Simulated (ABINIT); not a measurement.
## GeS (Pnma): bands and cutoff in G0W0 with ABINIT

What does each rung of G0W0 on GeS (Pnma) cost, and what does it buy?

Main program and level: ABINIT 10.8.3; PBE and many-body steps on it, plane waves.

### 1. The starting structure

It takes space group Pnma (No. 62, orthorhombic). Conventional cell: a = 10.481 Å, b = 3.646 Å, c = 4.299 Å, α = 90.00°, β = 90.00°, γ = 90.00°. Ge has 3 S at 2.44 to 2.45 Å nearest. S has 3 Ge at 2.44 to 2.45 Å nearest. Farther neighbours and most contacts between anions are not listed.

The cell and positions come from the Crystallography Open Database and are kept as given unless a step says otherwise.

### 2. Empty states on the mesh, 1×4×2 mesh, 286 bands

This step: ABINIT 10.8.3; DFT, PBE, plane waves, norm-conserving pseudopotentials.

The sums over transitions need many empty states on a uniform mesh; this step solves for them.

run.abi

```
acell 3*1.0 Angstrom
rprim 
  10.481000000000 0.000000000000 0.000000000000
  0.000000000000 3.646000000000 0.000000000000
  0.000000000000 0.000000000000 4.299000000000
ntypat 2
znucl 32 16
natom 8
typat 1 1 1 1 2 2 2 2
xred 
  0.122100000000 0.250000000000 0.127700000000
  0.377900000000 0.750000000000 0.627700000000
  0.622100000000 0.250000000000 0.372300000000
  0.877900000000 0.750000000000 0.872300000000
  0.849500000000 0.250000000000 0.502300000000
  0.650500000000 0.750000000000 0.002300000000
  0.349500000000 0.250000000000 0.997700000000
  0.150500000000 0.750000000000 0.497700000000
pp_dirpath "pseudos"
pseudos "Ge.upf, S.upf"
ecut 56
ngkpt 1 4 2
nshiftk 1
shiftk 0 0 0
kptopt 1
chksymbreak 0
iscf -2
irdden 1
istwfk *1
nband 286
nbdbuf 26
tolwfr 1e-09
nstep 60
prtvol 0
indata_prefix "in"
outdata_prefix "out"
tmpdata_prefix "tmp"
```

The run is started by

```
OMP_NUM_THREADS=1 mpirun -n 4 abinit run.abi > log
```

Numbers of over 12 decimals in the logs are rounded to 6 here.

The log of the run:

```text
.Version 10.8.3 of ABINIT. v10.8.2 released Aug 2026.

 Symmetries : space group Pn m a (# 62); Bravais oP (primitive ortho.)
[... echo of the input left out ...]
== DATASET  1 ==================================================================
-   mpi_nproc: 4, omp_nthreads: 1 (-1 if OMP is not activated)

--- !DatasetInfo
iteration_state: {dtset: 1, }
dimensions: {natom: 8, nkpt: 6, mband: 286, nsppol: 1, nspinor: 1, nspden: 1, mpw: 22228, }
cutoff_energies: {ecut:  56.0, pawecutdg:  -1.0, }
[...]
2.40241    2.40301    2.41008    2.41212    2.43263    2.43831    2.44444    2.45382
   2.46173    2.46736    2.47464    2.47774    2.48884    2.51186    2.51572    2.51940
   2.52433    2.52964    2.53645    2.54589    2.54867    2.55233
 prteigrs : prtvol=0 or 1, do not print more k-points.

== END DATASET(S) ==============================================================
================================================================================

 -outvars: echo values of variables after computation  --------
            nband         286
             nkpt           6
          spgroup          62
 [... the other variables as echoed above ...]

 Calculation completed.
```

Run time: 9.3 min. Hardware: 4 MPI ranks of Arm Neoverse V2, shared host; peak memory 1.1 GiB; 37 min of CPU time.

Numbers from this step:

```
gap                                                           : 1.131 eV
k of the valence top                                          : 0, 0, 0
k of the conduction bottom                                    : 0, 0, 0
least direct gap                                              : 1.131 eV
k points computed                                             : 6
lowest point of the top converged band, above the valence top : 56.6405 eV
```

On this mesh the gap is 1.131 eV.

The density comes from a self-consistent run that is not shown.

### 3. Screening, 1×4×2 mesh, 96 bands, screening to 50.9 eV

The RPA dielectric matrix is built and inverted for each q.

This step: RPA screening on PBE, plane waves, norm-conserving pseudopotentials.

run.abi, as its differences from that of step 2:

```diff
@@ -26,10 +26,11 @@
 chksymbreak 0
-iscf -2
-irdden 1
 istwfk *1
-nband 286
-nbdbuf 26
-tolwfr 1e-09
-nstep 60
-prtvol 0
+occopt 1
+irdwfk 1
+optdriver 3
+nband 96
+ecuteps 1.87
+inclvkb 2
+awtr 1
+symchi 1
 indata_prefix "in"
```

The log of the run:

```text
.Version 10.8.3 of ABINIT. v10.8.2 released Aug 2026.

 Symmetries : space group Pn m a (# 62); Bravais oP (primitive ortho.)
[... echo of the input left out ...]
== DATASET  1 ==================================================================
-   mpi_nproc: 4, omp_nthreads: 1 (-1 if OMP is not activated)

--- !DatasetInfo
iteration_state: {dtset: 1, }
dimensions: {natom: 8, nkpt: 6, mband: 96, nsppol: 1, nspinor: 1, nspden: 1, mpw: 22228, }
cutoff_energies: {ecut:  56.0, pawecutdg:  -1.0, }
electrons: {nelect:   1.12000000E+02, charge:   0.00000000E+00, occopt:   1.00000000E+00, tsmear:   1.00000000E-02, }

 SCREENING: Calculation of the susceptibility and dielectric matrices

 Based on a program developped by R.W. Godby, V. Olevano, G. Onida, and L. Reining.
 Incorporated in ABINIT by V. Olevano, G.-M. Rignanese, and M. Torrent.
.Using double precision arithmetic ; gwpc =  8

[... cell and pseudopotentials left out ...]
--------------------------------------------------------------------------------

 ==== K-mesh for the wavefunctions ====
 Number of points in the irreducible wedge :     6
[... list of points left out ...]
 Together with  8 symmetry operations and time-reversal symmetry
 yields     8 points in the full Brillouin Zone.

 ==== Q-mesh for the screening function ====
 Number of points in the irreducible wedge :     6
[... list of points left out ...]
 Together with  8 symmetry operations and time-reversal symmetry
 yields     8 points in the full Brillouin Zone.

 setmesh: FFT mesh size selected  =    90x   30x   36
          total number of points  =        97200

 vcoul_init : cutoff-mode = AUXILIARY_FUNCTION
 q-points for optical limit:   1
     1)      0.000010    0.000020    0.000030

- screening: taking advantage of time-reversal symmetry
- Maximum band index for partially occupied states nbvw = 56
- Remaining bands to be divided among processors   nbcw = 40
- Number of bands treated by each node ~10

 Number of electrons calculated from density =  112.0000; Expected =  112.0000
 average of density, n =  0.101026
 r_s =    1.3320
 omega_plasma =   30.6601 [eV]

 calculating chi0 at frequencies [eV] :
  1    0.000000E+00    0.000000E+00
  2    0.000000E+00    3.066005E+01

--------------------------------------------------------------------------------
  q-point number  1        q = ( 0.000000, 0.000000, 0.000000) [r.l.u.]
--------------------------------------------------------------------------------
[... chi0 elements left out ...]
 For q-point:  0.000010 0.000020 0.000030
  dielectric constant =  11.9801
  dielectric constant without local fields =  13.7181

  Average fulfillment of the sum rule on Im[epsilon] for q-point    1 :     22.82  [%]
[... wings left out ...]
  q-point number  2        q = ( 0.000000, 0.250000, 0.000000) [r.l.u.]
--------------------------------------------------------------------------------
[... chi0 elements left out ...]
  Average fulfillment of the sum rule on Im[epsilon] for q-point    2 :     25.21  [%]

 [... 4 further q-points ...]
```

Wall time 96 s (4 MPI ranks); peak memory 4 GiB; 6.4 min of CPU time.

This step gave:

```
ε∞ with local fields, on this mesh, along the program's q direction : 11.98
the same without local fields                                       : 13.72
plasma frequency                                                    : 30.66 eV
plane waves in the screening matrix                                 : 137
```

Local fields lower ε∞ by 13 %. On a Γ-centred mesh this coarse the value itself is usually too large, while a short band sum pulls it down.

### 4. 96 bands, 50.9 eV

The self-energy is evaluated for the states that the input lists, and the levels follow from it, in one-shot runs by the linearised quasiparticle equation.

This step: G0W0 on PBE, plane waves, norm-conserving pseudopotentials.

run.abi, as its differences from that of step 3:

```diff
@@ -29,8 +29,21 @@
 irdwfk 1
-optdriver 3
+optdriver 4
 nband 96
+gwcalctyp 0
+ecutsigx 56
+symsigma 1
+nkptgw 4
+kptgw 
+  0.0000000000 0.0000000000 0.0000000000
+  0.0000000000 0.5000000000 0.0000000000
+  0.0000000000 0.0000000000 0.5000000000
+  0.0000000000 0.5000000000 0.5000000000
+bdgw 
+  55 58
+  55 58
+  55 58
+  55 58
 ecuteps 1.87
-inclvkb 2
-awtr 1
-symchi 1
+irdscr 1
+ppmodel 1
 indata_prefix "in"
```

The log of the run:

```text
.Version 10.8.3 of ABINIT. v10.8.2 released Aug 2026.

 Symmetries : space group Pn m a (# 62); Bravais oP (primitive ortho.)
[... echo of the input left out ...]
== DATASET  1 ==================================================================
-   mpi_nproc: 4, omp_nthreads: 1 (-1 if OMP is not activated)

--- !DatasetInfo
iteration_state: {dtset: 1, }
dimensions: {natom: 8, nkpt: 6, mband: 96, nsppol: 1, nspinor: 1, nspden: 1, mpw: 22228, }
cutoff_energies: {ecut:  56.0, pawecutdg:  -1.0, }
electrons: {nelect:   1.12000000E+02, charge:   0.00000000E+00, occopt:   1.00000000E+00, tsmear:   1.00000000E-02, }

 SIGMA: Calculation of the GW corrections

 Based on a program developped by R.W. Godby, V. Olevano, G. Onida, and L. Reining.
 Incorporated in ABINIT by V. Olevano, G.-M. Rignanese, and M. Torrent.
.Using double precision arithmetic ; gwpc =  8

[... cell and pseudopotentials left out ...]
--------------------------------------------------------------------------------

 ==== K-mesh for the wavefunctions ====
 Number of points in the irreducible wedge :     6
[... list of points left out ...]
 Together with  8 symmetry operations and time-reversal symmetry
 yields     8 points in the full Brillouin Zone.

 ==== Q-mesh for screening function ====
 Number of points in the irreducible wedge :     6
[... list of points left out ...]
 Together with  8 symmetry operations and time-reversal symmetry
 yields     8 points in the full Brillouin Zone.

 vcoul_init : cutoff-mode = AUXILIARY_FUNCTION
 q-points for optical limit:   1
     1)      0.000010    0.000020    0.000030
 setmesh: FFT mesh size selected  =   144x   50x   60
          total number of points  =       432000

 Number of electrons calculated from density =  112.0000; Expected =  112.0000
 average of density, n =  0.101026
 r_s =    1.3320
 omega_plasma =   30.6601 [eV]

 === KS Band Gaps ===
  >>>> For spin  1
   Minimum direct gap =   1.1306 [eV], located at k-point      :   0.0000  0.0000  0.0000
   Fundamental gap    =   1.1306 [eV], Top of valence bands at :   0.0000  0.0000  0.0000
                                       Bottom of conduction at :   0.0000  0.0000  0.0000
 SIGMA fundamental parameters:
 PLASMON POLE MODEL  1
 number of plane-waves for SigmaX                22179
 number of plane-waves for SigmaC and W            137
 number of plane-waves for wavefunctions         22179
 number of bands                                    96
 number of independent spin polarizations            1
 number of spinorial components                      1
 number of k-points in IBZ                           6
 number of q-points in IBZ                           6
 number of symmetry operations                       8
 number of k-points in BZ                            8
 number of q-points in BZ                            8
 number of frequencies for dSigma/dE                 9
 frequency step for dSigma/dE [eV]                0.25
 number of omega for Sigma on real axis              0
 max omega for Sigma on real axis  [eV]           0.00
 zcut for avoiding poles [eV]                     0.10

 EPSILON^-1 parameters (SCR file):
 dimension of the eps^-1 matrix on file            137
 dimension of the eps^-1 matrix used               137
 number of plane-waves for wavefunctions         22179
 number of bands                                    96
 number of q-points in IBZ                           6
 number of frequencies                               2
 number of real frequencies                          1
 number of imag frequencies                          1

 matrix elements of self-energy operator (all in [eV])

 Perturbative Calculation

--- !SelfEnergy_ee
iteration_state: {dtset: 1, }
kpoint     : [   0.000,    0.000,    0.000, ]
spin       : 1
KS_gap     :    1.131
QP_gap     :    1.671
Delta_QP_KS:    0.541
data: !SigmaeeData |
     Band     E0 <VxcDFT>   SigX SigC(E0)      Z dSigC/dE  Sig(E)    E-E0       E
       55   4.583 -12.827 -15.348   2.928   0.777  -0.287 -12.511   0.316   4.899
       56   5.423 -13.495 -15.396   2.522   0.784  -0.276 -13.008   0.487   5.910
       57   6.554 -11.375  -7.229  -2.861   0.800  -0.250 -10.347   1.028   7.582
       58   8.008 -11.113  -6.934  -2.898   0.802  -0.247 -10.085   1.028   9.035

--- !SelfEnergy_ee
iteration_state: {dtset: 1, }
kpoint     : [   0.000,    0.500,    0.000, ]
spin       : 1
KS_gap     :    2.671
QP_gap     :    3.216
Delta_QP_KS:    0.545
data: !SigmaeeData |
     Band     E0 <VxcDFT>   SigX SigC(E0)      Z dSigC/dE  Sig(E)    E-E0       E
       55   4.316 -12.821 -15.020   2.660   0.780  -0.282 -12.462   0.359   4.675
       56   4.316 -12.821 -15.020   2.660   0.780  -0.282 -12.462   0.359   4.675
[...]
--- !SelfEnergy_ee
iteration_state: {dtset: 1, }
kpoint     : [   0.000,    0.000,    0.500, ]
spin       : 1
KS_gap     :    1.923
QP_gap     :    2.438
Delta_QP_KS:    0.515
data: !SigmaeeData |
     Band     E0 <VxcDFT>   SigX SigC(E0)      Z dSigC/dE  Sig(E)    E-E0       E
[...]
--- !SelfEnergy_ee
iteration_state: {dtset: 1, }
kpoint     : [   0.000,    0.500,    0.500, ]
spin       : 1
KS_gap     :    4.532
QP_gap     :    5.505
Delta_QP_KS:    0.973
data: !SigmaeeData |
     Band     E0 <VxcDFT>   SigX SigC(E0)      Z dSigC/dE  Sig(E)    E-E0       E
[...]
56   4.048 -12.618 -15.242   2.958   0.775  -0.290 -12.359   0.259   4.307
       57   8.580 -11.954  -7.382  -3.022   0.795  -0.258 -10.722   1.232   9.813
       58   8.580 -11.954  -7.382  -3.022   0.795  -0.258 -10.722   1.232   9.813

== END DATASET(S) ==============================================================
================================================================================

 -outvars: echo values of variables after computation  --------
           etotal      0.0000000000E+00
            nband          96
             nkpt           6
          spgroup          62
 [... the other variables as echoed above ...]

 Calculation completed.
```

Run time: 15 s. Hardware: 4 MPI ranks; peak memory 3.5 GiB; 61 s of CPU time.

Numbers from this step:

```yaml
g0w0_gap_on_the_mesh: 1.672 eV
starting_gap_on_the_mesh: 1.131 eV
k_of_the_valence_top: 0, 0, 0
k_of_the_conduction_bottom: 0, 0, 0
z_at_the_valence_top: 0.784
z_at_the_conduction_bottom: 0.8
least_direct_g0w0_gap_on_the_computed_points: 1.672 eV
```

The gap on the mesh goes from 1.13 eV to 1.67 eV, a correction of +0.54 eV.

### 5. Screening, 1×4×2 mesh, 117 bands, screening to 67.5 eV

This step: RPA screening on PBE, plane waves, norm-conserving pseudopotentials.

run.abi, as its differences from that of step 4:

```diff
@@ -29,21 +29,8 @@
 irdwfk 1
-optdriver 4
-nband 96
-gwcalctyp 0
-ecutsigx 56
-symsigma 1
-nkptgw 4
-kptgw 
-  0.0000000000 0.0000000000 0.0000000000
-  0.0000000000 0.5000000000 0.0000000000
-  0.0000000000 0.0000000000 0.5000000000
-  0.0000000000 0.5000000000 0.5000000000
-bdgw 
-  55 58
-  55 58
-  55 58
-  55 58
-ecuteps 1.87
-irdscr 1
-ppmodel 1
+optdriver 3
+nband 117
+ecuteps 2.48
+inclvkb 2
+awtr 1
+symchi 1
 indata_prefix "in"
```

The log of the run:

```text
.Version 10.8.3 of ABINIT. v10.8.2 released Aug 2026.

 Symmetries : space group Pn m a (# 62); Bravais oP (primitive ortho.)
[... echo of the input left out ...]
== DATASET  1 ==================================================================
-   mpi_nproc: 4, omp_nthreads: 1 (-1 if OMP is not activated)

--- !DatasetInfo
iteration_state: {dtset: 1, }
dimensions: {natom: 8, nkpt: 6, mband: 117, nsppol: 1, nspinor: 1, nspden: 1, mpw: 22228, }
cutoff_energies: {ecut:  56.0, pawecutdg:  -1.0, }
electrons: {nelect:   1.12000000E+02, charge:   0.00000000E+00, occopt:   1.00000000E+00, tsmear:   1.00000000E-02, }

 SCREENING: Calculation of the susceptibility and dielectric matrices

 Based on a program developped by R.W. Godby, V. Olevano, G. Onida, and L. Reining.
 Incorporated in ABINIT by V. Olevano, G.-M. Rignanese, and M. Torrent.
.Using double precision arithmetic ; gwpc =  8

[... cell and pseudopotentials left out ...]
--------------------------------------------------------------------------------

 ==== K-mesh for the wavefunctions ====
 Number of points in the irreducible wedge :     6
[... list of points left out ...]
 Together with  8 symmetry operations and time-reversal symmetry
 yields     8 points in the full Brillouin Zone.

 ==== Q-mesh for the screening function ====
 Number of points in the irreducible wedge :     6
[... list of points left out ...]
 Together with  8 symmetry operations and time-reversal symmetry
 yields     8 points in the full Brillouin Zone.

 setmesh: FFT mesh size selected  =    90x   30x   36
          total number of points  =        97200

 vcoul_init : cutoff-mode = AUXILIARY_FUNCTION
 q-points for optical limit:   1
     1)      0.000010    0.000020    0.000030

- screening: taking advantage of time-reversal symmetry
- Maximum band index for partially occupied states nbvw = 56
- Remaining bands to be divided among processors   nbcw = 61
- Number of bands treated by each node ~15

 Number of electrons calculated from density =  112.0000; Expected =  112.0000
 average of density, n =  0.101026
 r_s =    1.3320
 omega_plasma =   30.6601 [eV]

 calculating chi0 at frequencies [eV] :
  1    0.000000E+00    0.000000E+00
  2    0.000000E+00    3.066005E+01

--------------------------------------------------------------------------------
  q-point number  1        q = ( 0.000000, 0.000000, 0.000000) [r.l.u.]
--------------------------------------------------------------------------------
[... chi0 elements left out ...]
 For q-point:  0.000010 0.000020 0.000030
  dielectric constant =  11.8699
  dielectric constant without local fields =  13.7332

  Average fulfillment of the sum rule on Im[epsilon] for q-point    1 :     26.09  [%]
[... wings left out ...]
  q-point number  2        q = ( 0.000000, 0.250000, 0.000000) [r.l.u.]
--------------------------------------------------------------------------------
[... chi0 elements left out ...]
  Average fulfillment of the sum rule on Im[epsilon] for q-point    2 :     28.13  [%]

 [... 4 further q-points ...]
```

Elapsed: 2.5 min, on 4 MPI ranks; peak memory 4.2 GiB.

This step gave:

- ε∞ with local fields, on this mesh, along the program's q direction: 11.87
- the same without local fields: 13.73
- plasma frequency: 30.66 eV
- plane waves in the screening matrix: 215

(Part 1 of 2 ends here.)

[Paths, hosts, dates, memory and timing lines, banners, echoed tables and standing remarks are left out of the program output.]

[Logs are printed without paths, hosts, clocks, repeated set-up lines and the standing remarks that a program may print on its own settings, such as how far it seeks lower states.]

[Runs of the session that timed out or met a known fault of the program may be left out.]

[Hosts, paths, dates, database ids (printed as entryN), source tags and the programs' standing remarks are cut or masked in the printed files.]

[G0W0 gaps are taken among the corrected bands and points alone; a level outside them can change the order at an edge.]

[Where the unnamed code stands beside ABINIT at settings called matched, ABINIT's density can come from a denser mesh and the files from another edition; pairs whose starting gaps differed by over 0.03 eV were left out, so agreement reads better than it is.]
